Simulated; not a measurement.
# BP (F-43m): P_i (6-fold void), q = 0

How does the lattice of BP (F-43m) respond to P_i (6-fold void) at charge 0, and which states lie at the filling edge? The model is a cell of 54 host atoms with 1 P put in.

Program: an electronic-structure code. Level of theory: plane-wave PAW DFT, r2SCAN; relaxation and single points of a defect supercell. Results are calculated unless marked as measured.

**1. Set-up**

The cell holds 55 atoms: 27 B and 28 P. Cell: a = 9.623 Å, b = 9.623 Å, c = 9.623 Å, α = 60.0°, β = 60.0°, γ = 60.0°. It derives from BP (space group F-43m). Nearest the centre at fractional (0.792, 0.125, 0.292): P55 at 0.00 Å, P38 at 1.88 Å, B3 at 1.88 Å, B45 at 1.88 Å, P50 at 1.88 Å, P20 at 1.88 Å, B39 at 1.88 Å, P52 at 2.95 Å.

Coordinates:

```xyz
55
Lattice="0.0000 6.8046 6.8046 6.8046 0.0000 6.8046 6.8046 6.8046 0.0000" Properties=species:S:1:pos:R:3 pbc="T T T"
B     0.0000    0.0000    0.0000
P     3.4023    3.4023    3.4023
B     2.2682    2.2682    0.0000
P     5.6705    5.6705    3.4023
B     4.5364    4.5364    0.0000
P     7.9386    7.9386    3.4023
B     2.2682    0.0000    2.2682
P     5.6705    3.4023    5.6705
B     4.5364    2.2682    2.2682
P     7.9386    5.6705    5.6705
B     6.8046    4.5364    2.2682
P    10.2068    7.9386    5.6705
B     4.5364    0.0000    4.5364
P     7.9386    3.4023    7.9386
B     6.8046    2.2682    4.5364
P    10.2068    5.6705    7.9386
B     9.0727    4.5364    4.5364
P    12.4750    7.9386    7.9386
B     0.0000    2.2682    2.2682
P     3.4023    5.6705    5.6705
B     2.2682    4.5364    2.2682
P     5.6705    7.9386    5.6705
B     4.5364    6.8046    2.2682
P     7.9386   10.2068    5.6705
B     2.2682    2.2682    4.5364
P     5.6705    5.6705    7.9386
B     4.5364    4.5364    4.5364
P     7.9386    7.9386    7.9386
B     6.8046    6.8046    4.5364
P    10.2068   10.2068    7.9386
B     4.5364    2.2682    6.8046
P     7.9386    5.6705   10.2068
B     6.8046    4.5364    6.8046
P    10.2068    7.9386   10.2068
B     9.0727    6.8046    6.8046
P    12.4750   10.2068   10.2068
B     0.0000    4.5364    4.5364
P     3.4023    7.9386    7.9386
B     2.2682    6.8046    4.5364
P     5.6705   10.2068    7.9386
B     4.5364    9.0727    4.5364
P     7.9386   12.4750    7.9386
B     2.2682    4.5364    6.8046
P     5.6705    7.9386   10.2068
B     4.5364    6.8046    6.8046
P     7.9386   10.2068   10.2068
B     6.8046    9.0727    6.8046
P    10.2068   12.4750   10.2068
B     4.5364    4.5364    9.0727
P     7.9386    7.9386   12.4750
B     6.8046    6.8046    9.0727
P    10.2068   10.2068   12.4750
B     9.0727    9.0727    9.0727
P    12.4750   12.4750   12.4750
P     2.8352    7.3716    6.2375
```

Known beforehand: the electronic dielectric constant, 9.31, and the static one, 9.42, computed on the host (DFPT, PBEsol, on the r2SCAN cell), and a cell off the functional's own equilibrium shifts the ionic part.

The cell's shortest repeat is 9.6 Å.

The run is spin-polarised, with the moment locked to 1 μB.

**2. Relaxation, r2SCAN**

Each atom starts 0.05 Å or so off its site in a random direction: a symmetric start keeps its symmetry, and would miss off-centre moves and Jahn–Teller distortions. Forces are taken on a 2×2×2 shifted mesh. The electron count is odd, so at least one spin is unpaired; this run locks the moment at 1 μB.

Input file q0_M1.relax/input.yaml:

```yaml
crystal:
  lattice:
    - [0.0, 2.26818541, 2.26818541]
    - [2.26818541, 0.0, 2.26818541]
    - [2.26818541, 2.26818541, 0.0]
  atoms:
    - { symbol: B, position: [0.0, 0.0, 0.0] }
    - { symbol: P, position: [0.75, 0.75, 0.75] }
  supercell: [3, 3, 3]
  defects:
    - { interstitial: { symbol: P, position: [0.791667, 0.125, 0.291667] } }
basis:
  ecutwfc: 500
  xc_grid: 2
hamiltonian:
  xc: r2scan
  pseudopotentials: { kind: paw, paw: { folder: soft_1 } }
kpoints:
  mp_grid: { grid: [2, 2, 2], shift: [0.5, 0.5, 0.5] }
magnetization:
  spin_polarized: true
  initial_magnetization: 1
  spin_locking: { lock_magnetization: hard }
scf:
  occupations: { method: fixed }
  max_iter: 100
output:
  forces: true
  charged_corrections: { epsilon: 9.31, static_epsilon: 9.42 }
relax:
  f_tol: 0.02
  max_steps: 80
  random_displacement: { amplitude: 0.05, seed: 9550 }
checkpoint:
  write: "../q0_M1.relax.run"
  compress: false
  write_wavefunctions: true
  write_every: 100000
```

The run is started by

```bash
$ dft run input.yaml --threads 4 --pin off --max-ram 7536MiB --backend cpu --events-out ev --progress --plain --runs-dir out
```

Numbers of over 12 decimals in the logs are rounded to 6 here.

The log of the run:

```text
[... repeated set-up lines and file paths are left out, and long positions are rounded to six places ...]
Warning: This run holds its total moment fixed (magnetization.spin_locking.lock_magnetization: hard) and mixes its density by anderson or broyden (scf.mixing.algorithm, typed or taken by auto). [...]
Engine: dft, x86_64-unknown-linux-gnu
Pseudopotentials: kind: paw
Pseudopotential: B, paw, valence charge 3, recommended cutoff 500 eV (meta_gga), soft_1/B.paw
Pseudopotential: P, paw, valence charge 5, recommended cutoff 500 eV (meta_gga), soft_1/P.paw
Functional definition: r2SCAN
  parameter k0 = 0.174
  parameter k1 = 0.065
  parameter a1 = 4.9479
  exchange = r2scan_x(k0 = k0, k1 = k1, a1 = a1)
  correlation = r2scan_c
Crystal: 55 atoms, lattice volume = 630.129 Å³
Basis set: ecut = 500 eV, 16049 PW (Γ), exchange–correlation on 144×144×144 points (8 copies of the dense FFT grid, shifted against one another)
Bands: 166, of which v1, the nominal top of the filled ones, is band 111 counted from 1 (110 counted from 0)
Symmetry: 1 space group operations
k-points: 4 of 8 (time reversal used)
Non-local potential: B, projectors of the file, l = 0: 2, l = 1: 2, l = 2: 1
Non-local potential: P, projectors of the file, l = 0: 2, l = 1: 2, l = 2: 1
PAW form: soft (Blöchl's): semilocal exchange-correlation on the pseudo side does not see the compensation charge
PAW frozen core: B, regenerated for the run's functional (the file was generated under x = pbe(κ = 0.804, μ = 0.219515), c = pbe(β = 0.066725))
PAW frozen core: P, regenerated for the run's functional (the file was generated under x = pbe(κ = 0.804, μ = 0.219515), c = pbe(β = 0.066725))
PAW one-centre angular grid: B, 302 points (default); XC on 223 of its mesh's 2233 points in the sphere
PAW one-centre angular grid: P, 302 points (default); XC on 160 Gauss nodes
Initial density: superposition of atomic densities (chi_scale 0.1, normalization cell)
Starting moments: Σ|m| = 1 μB on 55 of 55 sites
Initial wavefunctions: pseudopotential atomic-orbital guess
Functional: x = r2scan, c = r2scan; τ floored in thin density (d = 2e-4 eV/Å³)
SCF iter   1: F=—  HF=-25505.077076 eV  |F-HF|=—  |Δ(HF+E_count)|=         —  Δρ=4.28e-2 (↑4.28e-2 ↓4.25e-2)  dr2=5.05e1  dr2_τ=1.51e0  dr2_m=2.40e-2  M=1.000 μB ∫|m|=1.000 μB  β_m=1.20  ethr=3.10e-3  ⟨swp⟩=6.8  Hψ=5216  notcnv=0  defer=418
preconditioner: auto → Resta (q_TF=auto, 2.291 Å⁻¹)  ε∞=4.5  [insulator: Δε(μ)=0.249 eV  Ē_g=11.771 eV  n_scr=136 (ndim 8)  ℏωp=22.0 eV  f_vac=0.000  ε∞_Penn≈4.5]
spin=Collinear: Resta preconditioning applied to the charge; magnetization (m = ρ↑ − ρ↓) channel mixes plain (no charge-response kernel on spin).
SCF iter   2: F=—  HF=-25498.323275 eV  |F-HF|=—  |Δ(HF+E_count)|=    6.75e0  Δρ=2.94e-2 (↑2.94e-2 ↓2.94e-2)  dr2=2.26e1  dr2_τ=4.86e-2  dr2_m=6.51e-4  M=1.000 μB ∫|m|=1.046 μB  β_m=1.20  ethr=3.10e-3  ⟨swp⟩=2.6  Hψ=2141  notcnv=0  defer=425  κ⁻¹=1.0e0(r=1)
SCF iter   3: F=—  HF=-25494.923938 eV  |F-HF|=—  |Δ(HF+E_count)|=    3.40e0  Δρ=1.05e-2 (↑1.04e-2 ↓1.05e-2)  dr2=2.55e0  dr2_τ=1.05e-2  dr2_m=4.18e-3  M=1.000 μB ∫|m|=1.083 μB  β_m=1.20  ethr=3.10e-3  ⟨swp⟩=3.1  Hψ=1879  notcnv=0  defer=427  κ⁻¹=6.3e-2(r=2)
SCF iter   4: F=—  HF=-25494.825370 eV  |F-HF|=—  |Δ(HF+E_count)|=   9.86e-2  Δρ=5.36e-3 (↑5.36e-3 ↓5.28e-3)  dr2=7.52e-1  dr2_τ=2.33e-3  dr2_m=6.06e-4  M=1.000 μB ∫|m|=1.052 μB  β_m=1.20  ethr=1.16e-3  ⟨swp⟩=2.8  Hψ=1904  notcnv=0  defer=426  κ⁻¹=8.3e-3(r=3)
SCF iter   5: F=—  HF=-25494.786088 eV  |F-HF|=—  |Δ(HF+E_count)|=   3.93e-2  Δρ=1.24e-3 (↑1.11e-3 ↓1.24e-3)  dr2=3.86e-2  dr2_τ=4.27e-4  dr2_m=1.15e-3  M=1.000 μB ∫|m|=1.034 μB  β_m=1.20  ethr=3.40e-4  ⟨swp⟩=3.5  Hψ=2019  notcnv=0  defer=428  κ⁻¹=2.6e-4(r=4)
SCF iter   6: F=—  HF=-25494.794985 eV  |F-HF|=—  |Δ(HF+E_count)|=   8.90e-3  Δρ=7.20e-4 (↑7.19e-4 ↓7.20e-4)  dr2=9.57e-3  dr2_τ=1.06e-4  dr2_m=9.83e-5  M=1.000 μB ∫|m|=1.036 μB  β_m=1.20  ethr=1.75e-5  ⟨swp⟩=4.1  Hψ=1934  notcnv=0  defer=428  κ⁻¹=1.5e-4(r=5)
SCF iter   7: F=—  HF=-25494.797596 eV  |F-HF|=—  |Δ(HF+E_count)|=   2.61e-3  Δρ=3.58e-4 (↑3.54e-4 ↓3.58e-4)  dr2=1.53e-3  dr2_τ=5.07e-5  dr2_m=2.70e-5  M=1.000 μB ∫|m|=1.038 μB  β_m=1.20  ethr=4.33e-6  ⟨swp⟩=3.1  Hψ=2386  notcnv=0  defer=428  κ⁻¹=3.6e-5(r=6)
SCF iter   8: F=—  HF=-25494.798354 eV  |F-HF|=—  |Δ(HF+E_count)|=   7.58e-4  Δρ=2.03e-4 (↑1.96e-4 ↓2.03e-4)  dr2=5.01e-4  dr2_τ=1.08e-5  dr2_m=3.48e-6  M=1.000 μB ∫|m|=1.036 μB  β_m=1.20  ethr=6.93e-7  ⟨swp⟩=2.2  Hψ=1884  notcnv=0  defer=428  κ⁻¹=9.0e-6(r=7)
SCF iter   9: F=—  HF=-25494.798695 eV  |F-HF|=—  |Δ(HF+E_count)|=   3.42e-4  Δρ=4.92e-5 (↑4.90e-5 ↓4.92e-5)  dr2=3.40e-5  dr2_τ=3.82e-7  dr2_m=1.87e-6  M=1.000 μB ∫|m|=1.035 μB  β_m=1.20  ethr=2.27e-7  ⟨swp⟩=2.6  Hψ=1819  notcnv=0  defer=428  κ⁻¹=1.4e-6(r=8)
SCF iter  10: F=—  HF=-25494.798720 eV  |F-HF|=—  |Δ(HF+E_count)|=   2.51e-5  Δρ=1.55e-5 (↑1.47e-5 ↓1.55e-5)  dr2=4.57e-6  dr2_τ=1.00e-7  dr2_m=1.33e-7  M=1.000 μB ∫|m|=1.035 μB  β_m=1.20  ethr=4.52e-9  ⟨swp⟩=5.8  Hψ=4427  notcnv=0  κ⁻¹=4.1e-7(r=8)
SCF iter  11: F=-25494.798719 eV  HF=-25494.798720 eV  |F-HF|=8.67e-7  |Δ(HF+E_count)|=   3.44e-7  Δρ=7.21e-6 (↑7.09e-6 ↓7.21e-6)  dr2=8.64e-7  dr2_τ=4.60e-8  dr2_m=2.14e-8  M=1.000 μB ∫|m|=1.035 μB  ethr=2.07e-9  ⟨swp⟩=4.5  Hψ=3535  notcnv=0
SCF 1 converged in 11 iterations: F = -25494.798719 eV  dr2 = 8.64e-7
  greatest PAW one-centre occupation: 0.843 electrons in one spin orbital (limit 2), on the P atom at site 54 (counted from 0), in its partial waves of l = 0
relax step   1: F+E_penalty+E_count = -25494.79871902 eV  Δ(F+E_penalty+E_count) = +0.000e0 eV  max|allowed force component| = 1.172e1 eV/Å  Δτ_max = 0.0000 Å  (11 SCF iters, dr2 threshold 1.00e-5 eV, accepted)
[... the SCF cycles and remarks between the steps are left out from here to the last step ...]
relax step   2: F+E_penalty+E_count = -25498.95465523 eV  Δ(F+E_penalty+E_count) = -4.156e0 eV  max|allowed force component| = 4.704e0 eV/Å  Δτ_max = 0.1582 Å  (8 SCF iters, dr2 threshold 1.00e-4 eV, accepted)
relax step   3: F+E_penalty+E_count = -25500.05833515 eV  Δ(F+E_penalty+E_count) = -1.104e0 eV  max|allowed force component| = 5.451e-1 eV/Å  Δτ_max = 0.1583 Å  (7 SCF iters, dr2 threshold 1.00e-4 eV, accepted)
relax step   4: F+E_penalty+E_count = -25500.05143414 eV  Δ(F+E_penalty+E_count) = +6.901e-3 eV  max|allowed force component| = 7.507e-1 eV/Å  Δτ_max = 0.1952 Å  (8 SCF iters, dr2 threshold 1.86e-5 eV, rejected (line search))
[...]
relax step  13: F+E_penalty+E_count = -25501.42614064 eV  Δ(F+E_penalty+E_count) = +7.367e-3 eV  max|allowed force component| = 2.164e-1 eV/Å  Δτ_max = 0.1000 Å  (9 SCF iters, dr2 threshold 3.22e-6 eV, rejected (line search))
relax step  14: F+E_penalty+E_count = -25501.43699867 eV  Δ(F+E_penalty+E_count) = -3.491e-3 eV  max|allowed force component| = 4.354e-2 eV/Å  Δτ_max = 0.0307 Å  (11 SCF iters, accepted)
relax step  15: F+E_penalty+E_count = -25501.43705657 eV  Δ(F+E_penalty+E_count) = -5.790e-5 eV  max|allowed force component| = 5.863e-2 eV/Å  Δτ_max = 0.0061 Å  (8 SCF iters, accepted)
SCF iter   1: F=—  HF=-25501.437363 eV  |F-HF|=—  |Δ(HF+E_count)|=         —  Δρ=5.99e-5 (↑5.46e-5 ↓5.99e-5)  dr2=7.31e-5  dr2_τ=8.08e-6  dr2_m=3.72e-6  M=1.000 μB ∫|m|=1.126 μB  β_m=1.20  ethr=3.23e-7  ⟨swp⟩=5.0  Hψ=2687  notcnv=0  defer=428
SCF iter   2: F=—  HF=-25501.437182 eV  |F-HF|=—  |Δ(HF+E_count)|=   1.80e-4  Δρ=3.85e-5 (↑3.75e-5 ↓3.85e-5)  dr2=3.38e-5  dr2_τ=6.19e-8  dr2_m=1.25e-7  M=1.000 μB ∫|m|=1.126 μB  β_m=1.20  ethr=3.31e-8  ⟨swp⟩=2.6  Hψ=2284  notcnv=0  defer=427  κ⁻¹=1.0e0(r=1)
SCF iter   3: F=—  HF=-25501.437178 eV  |F-HF|=—  |Δ(HF+E_count)|=   3.95e-6  Δρ=1.92e-5 (↑1.92e-5 ↓1.89e-5)  dr2=6.18e-6  dr2_τ=1.92e-8  dr2_m=3.33e-8  M=1.000 μB ∫|m|=1.126 μB  β_m=1.20  ethr=1.53e-8  ⟨swp⟩=2.4  Hψ=1776  notcnv=0  defer=427  κ⁻¹=2.0e-1(r=2)
SCF iter   4: F=—  HF=-25501.437179 eV  |F-HF|=—  |Δ(HF+E_count)|=   1.88e-7  Δρ=8.51e-6 (↑8.34e-6 ↓8.51e-6)  dr2=1.24e-6  dr2_τ=3.23e-9  dr2_m=1.10e-8  M=1.000 μB ∫|m|=1.126 μB  β_m=1.20  ethr=2.80e-9  ⟨swp⟩=2.5  Hψ=1751  notcnv=0  defer=427  κ⁻¹=1.3e-2(r=3)
SCF iter   5: F=—  HF=-25501.437179 eV  |F-HF|=—  |Δ(HF+E_count)|=   1.76e-7  Δρ=3.15e-6 (↑3.15e-6 ↓2.95e-6)  dr2=1.48e-7  dr2_τ=1.25e-9  dr2_m=5.97e-9  M=1.000 μB ∫|m|=1.126 μB  β_m=1.20  ethr=5.63e-10  ⟨swp⟩=2.6  Hψ=1834  notcnv=0  defer=427  κ⁻¹=3.4e-3(r=4)
SCF iter   6: F=—  HF=-25501.437179 eV  |F-HF|=—  |Δ(HF+E_count)|=   5.53e-8  Δρ=1.30e-6 (↑1.29e-6 ↓1.30e-6)  dr2=3.63e-8  dr2_τ=1.93e-10  dr2_m=9.55e-10  M=1.000 μB ∫|m|=1.126 μB  β_m=1.20  ethr=4.52e-11  ⟨swp⟩=5.0  Hψ=3510  notcnv=0  κ⁻¹=6.7e-4(r=5)
SCF iter   7: F=-25501.437179 eV  HF=-25501.437179 eV  |F-HF|=1.24e-9  |Δ(HF+E_count)|=   1.18e-8  Δρ=5.97e-7 (↑5.65e-7 ↓5.97e-7)  dr2=8.14e-9  dr2_τ=3.75e-11  dr2_m=1.44e-10  M=1.000 μB ∫|m|=1.126 μB  ethr=1.64e-11  ⟨swp⟩=4.6  Hψ=3382  notcnv=0
SCF 16 converged in 7 iterations: F = -25501.437179 eV  dr2 = 8.14e-9
relax step  16: F+E_penalty+E_count = -25501.43717879 eV  Δ(F+E_penalty+E_count) = -1.222e-4 eV  max|allowed force component| = 8.733e-3 eV/Å  Δτ_max = 0.0031 Å  (7 SCF iters, accepted)
NSCF: frozen V_eff on 4 k-points
the band table was solved once a step of the walk had ended and its energy, with any forces and stress, was formed, with the checks that follow a solve (7833 applications of the Hamiltonian). They found nothing against the state; [...]
iter 1 solved again at ethr=3.68e-12 eV; its pass at ethr=3.10e-3 eV (dr2=8.13e-9 eV) is discarded
SCF iter   1: F=—  HF=-25501.437179 eV  |F-HF|=—  |Δ(HF+E_count)|=         —  Δρ=5.96e-7 (↑5.65e-7 ↓5.96e-7)  dr2=8.12e-9  dr2_τ=3.75e-11  dr2_m=1.43e-10  M=1.000 μB ∫|m|=1.126 μB  β_m=1.20  ethr=3.68e-12  ⟨swp⟩=1.0  Hψ=3688  notcnv=0
SCF iter   2: F=-25501.437179 eV  HF=-25501.437179 eV  |F-HF|=1.10e-9  |Δ(HF+E_count)|=   1.75e-9  Δρ=4.30e-7 (↑4.22e-7 ↓4.30e-7)  dr2=4.21e-9  dr2_τ=1.42e-11  dr2_m=9.49e-12  M=1.000 μB ∫|m|=1.126 μB  ethr=3.67e-12  ⟨swp⟩=3.1  Hψ=2274  notcnv=0
SCF 17 converged in 2 iterations: F = -25501.437179 eV  dr2 = 4.21e-9
NSCF: frozen V_eff on 4 k-points
the band table was solved once a step of the walk had ended and its energy, with any forces and stress, was formed, with the checks that follow a solve (4891 applications of the Hamiltonian). They found nothing against the state; [...]
SCF converged after 2 iterations
Stability not checked: this state was not tested for a lower state beside it, because the mixer in use, unlike msr1, does not test its closes by its own steps (another_mixer; see scf.mixing.algorithm and scf.lower_state_search)
Magnetization: 1.0000 μB (111.0000 up, 110.0000 down)
Absolute magnetization: 1.1288 μB (∫|ρ↑−ρ↓|, with the PAW one-centre terms)
Spin contamination: 0.0075 ħ² per cell (⟨S²⟩ above its minimum at these occupations)
Per-site moments (μB) at R_I (Å): [(0.020245, 0.779598), (-0.00075453, 0.805551), (0.021868, 0.761930), [... 52 left out ...]
Free energy (F): -25501.437179 eV
Harris-Foulkes:  -25501.437179 eV  (|F-HF|=1.10e-9)
Internal energy: -25501.437179 eV  (E = F + TS)
E sigma→0 (E₀):  -25501.437179 eV
Fermi energy:    10.068419 (↑ 10.099681, ↓ 9.694260) eV
--- Per-component energies (eV) ---
  E_band       = 581.670223
  E_kinetic    = 3366.702190
  E_local      = -1668.492166  (includes V_loc(G=0)·N_el)
  E_nonlocal   = 1085.528857
  E_hartree    = 486.399269
  E_xc         = -2821.580145
  E_vxc        = -3027.384804  (∫ρ·V_xc dr)
  E_paw        = -17999.541152  (= ΣΔE_a)
  E_vpaw       = -285.227011  (= ΣTr[D̂ρ^β])
  E_aug_tail   = 0.000007  (compensation charges beyond the density's cutoff)
  E_vtau       = 137.744621  (kinetic-family band-sum trace: ∫τ·v_τ [+ j·A + Jᵃ·Aᵃ] dr)
  E_ewald      = -7947.412516
  E_core_change = -3.041523  (= ΣΔE_core)
  E_smearing   = -0.000000  (= −TS)
  E_closure    = 0.000000  (closes the sum)
  Σ components = -25501.437179   (vs F -25501.437179, Δ=0.00e0)
--- Forces (eV/Å), atoms counted from 1 ---
  atom   1  B     -0.00285125     0.00350742     0.00186664
  atom   2  P      0.00350011     0.00037351    -0.00148689
  atom   3  B      0.00042353    -0.00249884     0.00325832
  [... 16 atoms left out ...]
  atom  20  P      0.00427897    -0.00220510     0.00273240
  [... 1 atom left out ...]
  atom  22  P     -0.00177426    -0.00089287     0.00135289
  [... 15 atoms left out ...]
  atom  38  P      0.00304419     0.00296683    -0.00066381
  atom  39  B      0.00079666    -0.00116012    -0.00113078
  [... 1 atom left out ...]
  atom  41  B      0.00068266     0.00003414    -0.00016526
  [... 3 atoms left out ...]
  atom  45  B     -0.00036691     0.00030514     0.00024777
  [... 4 atoms left out ...]
  atom  50  P     -0.00853848    -0.00110619    -0.00082080
  [... 1 atom left out ...]
  atom  52  P      0.00085778    -0.00114180    -0.00021459
  [... 2 atoms left out ...]
  atom  55  P      0.00866657     0.00156369    -0.00028889
  max |Σ_I F_I| component: 3.62e-3 eV/Å
--- Band table (eV; the first three rows and the last of 8) ---
  k-point 0 ↑: bands = ["-7.0920", "-6.0999", "-5.5844", "-5.2685", [... 158 left out ...] "16.4676", "16.6153", "16.7239", "16.8407"]
  k-point 1 ↑: bands = ["-6.9058", "-6.1994", "-5.9699", "-5.5320", [... 158 left out ...] "15.8821", "15.9762", "16.0320", "16.0762"]
  [... further k-points left out ...]
--- Relaxed structure (16 steps of the walk, 13 accepted, 0 SCFs on fresh bases) ---
  F+E_penalty+E_count = -25501.43717879 eV   max|allowed force component| = 8.733e-3 eV/Å
  atoms:
    - { symbol: B, position: [0.017520, -0.005200, -0.032114] }
    - { symbol: P, position: [0.249922, 0.251119, 0.251644] }
    - { symbol: B, position: [0.000915, 0.013220, 0.352708] }
    [... 16 atoms left out ...]
    - { symbol: P, position: [0.567237, 0.263347, 0.255895] }
    [... 1 atom left out ...]
    - { symbol: P, position: [0.580439, 0.253150, 0.587363] }
    [... 15 atoms left out ...]
    - { symbol: P, position: [0.916344, 0.261453, 0.255220] }
    - { symbol: B, position: [0.634770, 0.018891, 0.353955] }
    [... 1 atom left out ...]
    - { symbol: B, position: [0.663429, 0.002640, 0.672238] }
    [... 3 atoms left out ...]
    - { symbol: B, position: [0.661626, 0.340282, 0.338308] }
    [... 4 atoms left out ...]
    - { symbol: P, position: [0.940925, 0.851397, 0.193020] }
    [... 1 atom left out ...]
    - { symbol: P, position: [0.913753, 0.917979, 0.590883] }
    [... 2 atoms left out ...]
    - { symbol: P, position: [0.849470, 0.047982, 0.264875] }
```

Wall time 6.7 min (4 threads of Intel Xeon 6975P-C (Granite Rapids), shared host); peak memory 3.6 GiB.

The steps of the relaxation:

| step | energy less that of the first step (eV) | largest force component (eV/Å) |
| --- | --- | --- |
| 1 | 0.0000 | 11.7238 |
| 2 | -4.1559 | 4.7042 |
| 3 | -5.2596 | 0.5451 |
| 4 | -5.2527 | 0.7507 |
| 5 | -5.3363 | 0.4781 |
| 6 | -5.4726 | 0.9309 |
| 7 | -5.7642 | 1.5074 |
| 8 | -6.1203 | 1.5326 |
| 9 | -6.4086 | 0.8076 |
| 10 | -6.6091 | 0.3210 |
| 11 | -6.5835 | 0.5537 |
| 12 | -6.6348 | 0.1429 |
| 13 | -6.6274 | 0.2164 |
| 14 | -6.6383 | 0.0435 |
| 15 | -6.6383 | 0.0586 |
| 16 | -6.6385 | 0.0087 |

Relaxation steps 4, 11, 13 were tried and not accepted.

The atoms that moved most (Å, from the sites as typed, ahead of the random displacement, the mean shift of all atoms taken out):

| atom | dx | dy | dz | length |
| --- | --- | --- | --- | --- |
| P50 | -0.828 | -0.231 | -0.275 | 0.903 |
| P55 | -0.703 | 0.203 | -0.126 | 0.742 |
| B39 | 0.272 | -0.085 | -0.084 | 0.297 |
| B1 | -0.250 | -0.107 | 0.088 | 0.286 |
| B3 | 0.225 | 0.130 | 0.101 | 0.279 |
| B15 | -0.133 | 0.126 | -0.095 | 0.206 |
| P20 | 0.134 | -0.077 | -0.014 | 0.156 |
| P38 | 0.117 | 0.025 | 0.080 | 0.144 |

The largest force component ends at 0.0087 eV/Å, within the tolerance of 0.02 eV/Å. The energy fell by 6.64 eV, counted from the randomly displaced start.

Neighbours of P55 at the end:

| atom | distance (Å) |
| --- | --- |
| B3 | 1.847 |
| B39 | 1.910 |
| P50 | 1.966 |
| P38 | 2.390 |
| P20 | 2.471 |
| B1 | 2.657 |
| B45 | 2.703 |
| P42 | 2.755 |

Among the bonds that opened: P50–B3 1.96 to 3.05 Å.

[end of part 1 of 2]

[Logs are printed without paths, hosts, clocks, repeated set-up lines and the standing remarks that a program may print on its own settings, such as how far it seeks lower states.]

[Hosts, paths, dates, database ids (printed as entryN), source tags and the programs' standing remarks are cut or masked in the printed files.]

[A defect's name tells the site on which it was built; relaxed atoms can leave that site.]

[For some hosts the program warned that the k-mesh of the response run may be too coarse for force constants and the static dielectric constant; such warnings are not shown here.]
